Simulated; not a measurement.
**Molecular dynamics of glassy 77P2O5-23MgO (mol %) (76 atoms)**

Aim: follow glassy 77P2O5-23MgO (mol %) (76 atoms) for a short time with forces from DFT, then look at structure and electrons in the last frame.

Method: Kohn-Sham DFT, RPBE, PAW (set soft_2), plane waves.

## Step 1: The starting structure

The cell holds 76 atoms: 20 P, 3 Mg and 53 O. Its edges and angles: a = 10.092 Å, b = 10.092 Å, c = 10.092 Å, α = 90.0°, β = 90.0°, γ = 90.0°. 76 atoms (20 P, 3 Mg, 53 O) placed at random at 2.41 g/cm³, melted at 4000 K for 10 ps at fixed volume with the Morse and Coulomb pair potential with partial charges (Pedone, Malavasi, Menziani, Cormack and Segre, J. Phys. Chem. B 110, 11780 (2006)). Quenched from 4000 K to 300 K at 20 K/ps and fixed volume, held 10 ps at zero pressure.

Limits known from the start: The quench rate of 20 K/ps far exceeds what a furnace or splat quench reaches, so expect more defects and frozen-in strain than in a real sample. The network of bonds at the start is that of the classical potential that made the cell. Only the Γ point is sampled, in a cell whose shortest periodic width is 10 Å.

## Step 2: Single point at the start

A single point comes first, to see the forces before anything moves.

Input file input.yaml:

```yaml
crystal:
  lattice:
    - [10.09236, 0.0, 0.0]
    - [0.0, 10.09236, 0.0]
    - [0.0, 0.0, 10.09236]
  atoms:
    - { symbol: P, position: [0.64445, 0.56644, 0.49217] }
    - { symbol: P, position: [0.93307, 0.81103, 0.0499] }
    - { symbol: P, position: [0.3265, 0.83695, 0.72431] }
    - { symbol: P, position: [0.4236, 0.58271, 0.10016] }
    - { symbol: P, position: [0.05034, 0.0284, 0.38534] }
    - { symbol: P, position: [0.46118, 0.89813, 0.16242] }
    - { symbol: P, position: [0.75136, 0.12203, 0.72937] }
    - { symbol: P, position: [0.5679, 0.67153, 0.7656] }
    - { symbol: P, position: [0.9947, 0.64711, 0.30182] }
    - { symbol: P, position: [0.67094, 0.84961, 0.38398] }
    - { symbol: P, position: [0.50458, 0.02394, 0.57158] }
    - { symbol: P, position: [0.2803, 0.63952, 0.35869] }
    - { symbol: P, position: [0.56553, 0.32543, 0.18997] }
    - { symbol: P, position: [0.56569, 0.10265, 0.96601] }
    - { symbol: P, position: [0.3365, 0.16588, 0.34284] }
    - { symbol: P, position: [0.16371, 0.21566, 0.07699] }
    - { symbol: P, position: [0.20872, 0.92438, 0.99103] }
    - { symbol: P, position: [0.98488, 0.93153, 0.65812] }
    - { symbol: P, position: [0.95591, 0.66059, 0.79164] }
    - { symbol: P, position: [0.22685, 0.39388, 0.53396] }
    - { symbol: Mg, position: [0.91003, 0.31256, 0.26022] }
    - { symbol: Mg, position: [0.89114, 0.40642, 0.61383] }
    - { symbol: Mg, position: [0.2365, 0.46111, 0.83712] }
    - { symbol: O, position: [0.84258, 0.92625, 0.05076] }
    - { symbol: O, position: [0.57992, 0.9186, 0.49014] }
    - { symbol: O, position: [0.85102, 0.01187, 0.68734] }
    - { symbol: O, position: [0.93093, 0.67571, 0.4318] }
    - { symbol: O, position: [0.58292, 0.87296, 0.2599] }
    - { symbol: O, position: [0.60301, 0.60852, 0.63215] }
    - { symbol: O, position: [0.24712, 0.53172, 0.463] }
    - { symbol: O, position: [0.25359, 0.20675, 0.20196] }
    - { symbol: O, position: [0.08369, 0.58709, 0.81461] }
    - { symbol: O, position: [0.08099, 0.01082, 0.754] }
    - { symbol: O, position: [0.8625, 0.56879, 0.7309] }
    - { symbol: O, position: [0.62178, 0.09324, 0.6461] }
    - { symbol: O, position: [0.46194, 0.25649, 0.27485] }
    - { symbol: O, position: [0.96095, 0.79545, 0.71561] }
    - { symbol: O, position: [0.33418, 0.57366, 0.22903] }
    - { symbol: O, position: [0.63997, 0.80573, 0.76963] }
    - { symbol: O, position: [0.79595, 0.92121, 0.37734] }
    - { symbol: O, position: [0.97548, 0.1573, 0.38574] }
    - { symbol: O, position: [0.40351, 0.94958, 0.65577] }
    - { symbol: O, position: [0.27804, 0.87515, 0.86493] }
    - { symbol: O, position: [0.51483, 0.52185, 0.4251] }
    - { symbol: O, position: [0.31438, 0.87867, 0.09612] }
    - { symbol: O, position: [0.68296, 0.10954, 0.8708] }
    - { symbol: O, position: [0.02419, 0.23715, 0.10976] }
    - { symbol: O, position: [0.48196, 0.72292, 0.11636] }
    - { symbol: O, position: [0.07925, 0.84802, 0.01053] }
    - { symbol: O, position: [0.18776, 0.07129, 0.01358] }
    - { symbol: O, position: [0.21008, 0.79973, 0.64044] }
    - { symbol: O, position: [0.08083, 0.38828, 0.55751] }
    - { symbol: O, position: [0.93343, 0.71722, 0.17809] }
    - { symbol: O, position: [0.74175, 0.45662, 0.49182] }
    - { symbol: O, position: [0.99286, 0.50006, 0.2788] }
    - { symbol: O, position: [0.40064, 0.01709, 0.2496] }
    - { symbol: O, position: [0.70414, 0.32799, 0.23431] }
    - { symbol: O, position: [0.51444, 0.46147, 0.13598] }
    - { symbol: O, position: [0.45079, 0.10824, 0.87764] }
    - { symbol: O, position: [0.21679, 0.3205, 0.98321] }
    - { symbol: O, position: [0.81032, 0.25309, 0.70337] }
    - { symbol: O, position: [0.57513, 0.58813, 0.88429] }
    - { symbol: O, position: [0.29905, 0.39245, 0.6626] }
    - { symbol: O, position: [0.42672, 0.72666, 0.74238] }
    - { symbol: O, position: [0.33809, 0.56751, 0.98083] }
    - { symbol: O, position: [0.53346, 0.97558, 0.04845] }
    - { symbol: O, position: [0.04565, 0.94306, 0.26642] }
    - { symbol: O, position: [0.02578, 0.95754, 0.52032] }
    - { symbol: O, position: [0.14257, 0.68385, 0.31304] }
    - { symbol: O, position: [0.27387, 0.29052, 0.43368] }
    - { symbol: O, position: [0.89685, 0.71514, 0.9329] }
    - { symbol: O, position: [0.35828, 0.7595, 0.38975] }
    - { symbol: O, position: [0.67144, 0.6976, 0.42015] }
    - { symbol: O, position: [0.56565, 0.22184, 0.0715] }
    - { symbol: O, position: [0.20395, 0.06928, 0.39021] }
    - { symbol: O, position: [0.43566, 0.12253, 0.4758] }
kpoints:
  mp_grid: { grid: [1, 1, 1] }
hamiltonian:
  xc: rpbe
scf:
  occupations: { method: fixed }
output:
  forces: true
```

The run is started by

```console
> dft run input.yaml --threads 4 --pin off --max-ram 8192MiB --backend cpu --events-out ev --progress --plain --runs-dir out
```

Numbers of over 12 decimals in the logs are rounded to 6 here.

The program printed:

```text
Engine: dft, aarch64-unknown-linux-gnu
Pseudopotentials: kind: paw
Pseudopotential: P, paw, valence charge 5, recommended cutoff 420 eV (normal), P.paw
Pseudopotential: Mg, paw, valence charge 10, recommended cutoff 420 eV (normal), Mg.paw
Pseudopotential: O, paw, valence charge 6, recommended cutoff 420 eV (normal), O.paw
[... 5 lines on functional and potentials left out ...]
Crystal: 76 atoms, lattice volume = 1027.965 Å³
Basis set: ecut = 420 eV, 20005 PW (Γ), exchange–correlation on 144×144×144 points (8 copies of the dense FFT grid, shifted against one another)
Bands: 300, of which v1, the nominal top of the filled ones, is band 224 counted from 1 (223 counted from 0)
Symmetry: 1 space group operations
Space group: P1 (ITA 1), of the structure as read, at distance tolerance 1.0e-4 Å
k-points: 1
[... 10 lines on functional and potentials left out ...]
Initial density: superposition of atomic densities (neutral atoms: chi_scale 0, normalization atom), corrected by the library's trained network
Initial wavefunctions: pseudopotential atomic-orbital guess
Functional: x = rpbe, c = pbe(β = 0.066725)
SCF iter   1: F=—  HF=-51134.434034 eV  |F-HF|=—  |Δ(HF+E_count)|=         —  Δρ=7.08e-3  dr2=7.15e-1  ethr=1.77e-3  ⟨swp⟩=8.0  Hψ=1113  notcnv=0  defer=74
preconditioner: auto → Resta (q_TF=auto, 2.376 Å⁻¹)  ε∞=3.0  [insulator: Δε(μ)=1.842 eV  Ē_g=16.837 eV  n_scr=250 (ndim 8)  ℏωp=23.8 eV  f_vac=0.209  ε∞_Penn≈3.0]
SCF iter   2: F=—  HF=-51134.274399 eV  |F-HF|=—  |Δ(HF+E_count)|=   1.60e-1  Δρ=3.76e-3  dr2=1.31e-1  ethr=1.60e-4  ⟨swp⟩=3.0  Hψ=486  notcnv=0  defer=74
SCF iter   3: F=—  HF=-51134.252479 eV  |F-HF|=—  |Δ(HF+E_count)|=   2.19e-2  Δρ=1.54e-3  dr2=3.77e-2  ethr=2.93e-5  ⟨swp⟩=3.0  Hψ=408  notcnv=0  defer=65
automatic band count: iteration 3 solves 291 bands in place of 300: the levels show a gap, and the empty bands left out lie too high to hold charge; the band table lists the bands solved (type scf.n_extra_bands for more)
SCF iter   4: F=—  HF=-51134.243770 eV  |F-HF|=—  |Δ(HF+E_count)|=   8.71e-3  Δρ=6.41e-4  dr2=4.25e-3  ethr=8.41e-6  ⟨swp⟩=4.0  Hψ=412  notcnv=0  defer=65
SCF iter   5: F=—  HF=-51134.243308 eV  |F-HF|=—  |Δ(HF+E_count)|=   4.62e-4  Δρ=2.98e-4  dr2=8.83e-4  ethr=9.48e-7  ⟨swp⟩=3.0  Hψ=561  notcnv=0  defer=65
SCF iter   6: F=—  HF=-51134.243260 eV  |F-HF|=—  |Δ(HF+E_count)|=   4.86e-5  Δρ=9.80e-5  dr2=8.97e-5  ethr=1.97e-7  ⟨swp⟩=3.0  Hψ=411  notcnv=0  defer=65
SCF iter   7: F=—  HF=-51134.244813 eV  |F-HF|=—  |Δ(HF+E_count)|=   1.55e-3  Δρ=4.93e-5  dr2=2.13e-5  ethr=2.00e-8  ⟨swp⟩=3.0  Hψ=594  notcnv=0  defer=64
SCF iter   8: F=—  HF=-51134.244811 eV  |F-HF|=—  |Δ(HF+E_count)|=   2.30e-6  Δρ=1.26e-5  dr2=1.44e-6  ethr=4.76e-9  ⟨swp⟩=3.0  Hψ=427  notcnv=0  defer=64
SCF iter   9: F=—  HF=-51134.244811 eV  |F-HF|=—  |Δ(HF+E_count)|=   3.22e-7  Δρ=6.89e-6  dr2=3.96e-7  ethr=3.21e-10  ⟨swp⟩=3.0  Hψ=496  notcnv=0  defer=64
SCF iter  10: F=-51134.244811 eV  HF=-51134.244811 eV  |F-HF|=3.64e-8  |Δ(HF+E_count)|=   7.14e-8  Δρ=2.47e-6  dr2=5.30e-8  ethr=2.23e-11  ⟨swp⟩=4.0  Hψ=1239  notcnv=0
SCF 1 converged in 10 iterations: F = -51134.244811 eV  dr2 = 5.30e-8
  greatest PAW one-centre occupation: 1.000 electrons in one spin orbital (limit 2), on the Mg atom at site 21 (counted from 0), in its partial waves of l = 0
SCF converged after 10 iterations
Free energy (F): -51134.244811 eV
Harris-Foulkes:  -51134.244811 eV  (|F-HF|=3.64e-8)
Internal energy: -51134.244811 eV  (E = F + TS)
E sigma→0 (E₀):  -51134.244811 eV
Fermi energy:    4.100411 eV
--- Per-component energies (eV) ---
  E_band       = -3417.031095
  E_kinetic    = 11258.713276
  E_local      = -37997.924919  (includes V_loc(G=0)·N_el)
  E_nonlocal   = 3378.248125
  E_hartree    = 14230.744791
  E_xc         = -5290.773047
  E_vxc        = -6379.335989  (∫ρ·V_xc dr)
  E_paw        = -20822.876225  (= ΣΔE_a)
  E_vpaw       = -2138.349039  (= ΣTr[D̂ρ^β])
  E_aug_tail   = 0.133649  (compensation charges beyond the density's cutoff)
  E_ewald      = -15888.715064
  E_core_change = -1.795397  (= ΣΔE_core)
  E_smearing   = -0.000000  (= −TS)
  E_closure    = -0.000000  (closes the sum)
  Σ components = -51134.244811   (vs F -51134.244811, Δ=0.00e0)
--- Forces (eV/Å), atoms counted from 1 ---
  atom   1  P     -5.97219536    -4.02455803    -2.23854196
  atom   2  P     -3.02882459     1.09523822     1.14820511
  atom   3  P     -4.25105658    -3.13871479    -3.17374098
  atom   4  P     -2.45026984     1.46577558     0.05412870
  atom   5  P      1.36925634     2.34645314    -4.64122834
  atom   6  P     -1.50471718     0.74039729     2.44447775
  atom   7  P      0.59448966    -0.68043235    -0.33811248
  atom   8  P      5.42592077     4.50194213     2.59608245
  atom   9  P     -1.83347676    -2.66295169     4.27504397
  atom  10  P      0.88012843    -0.45775157    -0.22246880
  atom  11  P      0.84909533    -0.15313873    -2.56837679
  atom  12  P      1.99020968     1.29881132     0.30884760
  atom  13  P      0.29454796    -0.87674716     0.27951847
  atom  14  P     -5.14111176     1.39670924     0.46372427
[...]
atom  75  O      2.92121486     0.19305766     1.45647443
  atom  76  O      1.11608378    -0.47288749     1.71124219
  max |Σ_I F_I| component: 4.12e-5 eV/Å
```

Run time: 9.3 s. Hardware: 4 threads of Arm Neoverse V1, shared host; peak memory 1.1 GiB; 34 s of CPU time.

Reading the cycles: dr2 is the Hartree energy of the density residual (eV), the measure of convergence; HF is the Harris–Foulkes estimate of the energy, which meets the free energy F at convergence.

Numbers from this run:

| Quantity | Value |
| --- | --- |
| free energy | -51134.2448 eV |
| free energy per atom | -672.8190 eV/atom |
| SCF cycles | 10 |
| r.m.s. force component | 1.756 eV/Å |
| longest force | 10.37 eV/Å |
| Fermi energy | 4.1 eV |

The r.m.s. force component of 1.8 eV/Å sets the starting point.

Neighbours are counted within 2.11 Å (O-P), 2.52 Å (O-Mg).

Length of the force by element and coordination:

```
element  coordination  atoms  mean length of the force (eV/Å)  spread   least  most
     Mg           all      3                            0.944   0.225   0.710  1.25
      O           all     53                             2.00    1.01  0.0867  4.62
      O             1     11                             1.31   0.845  0.0867  3.33
      O             2     42                             2.18   0.963   0.431  4.62
      P           all     20                             3.96    2.46   0.965  10.4
      P             4     18                             4.00    2.58   0.965  10.4
      P             5      1                             2.96       0    2.96  2.96
      P             6      1                             4.28       0    4.28  4.28
```

[end of part 1 of 3]

[Logs are printed without paths, hosts, clocks, repeated set-up lines and the standing remarks that a program may print on its own settings, such as how far it seeks lower states.]

[Hosts, paths, dates, database ids (printed as entryN), source tags and the programs' standing remarks are cut or masked in the printed files.]
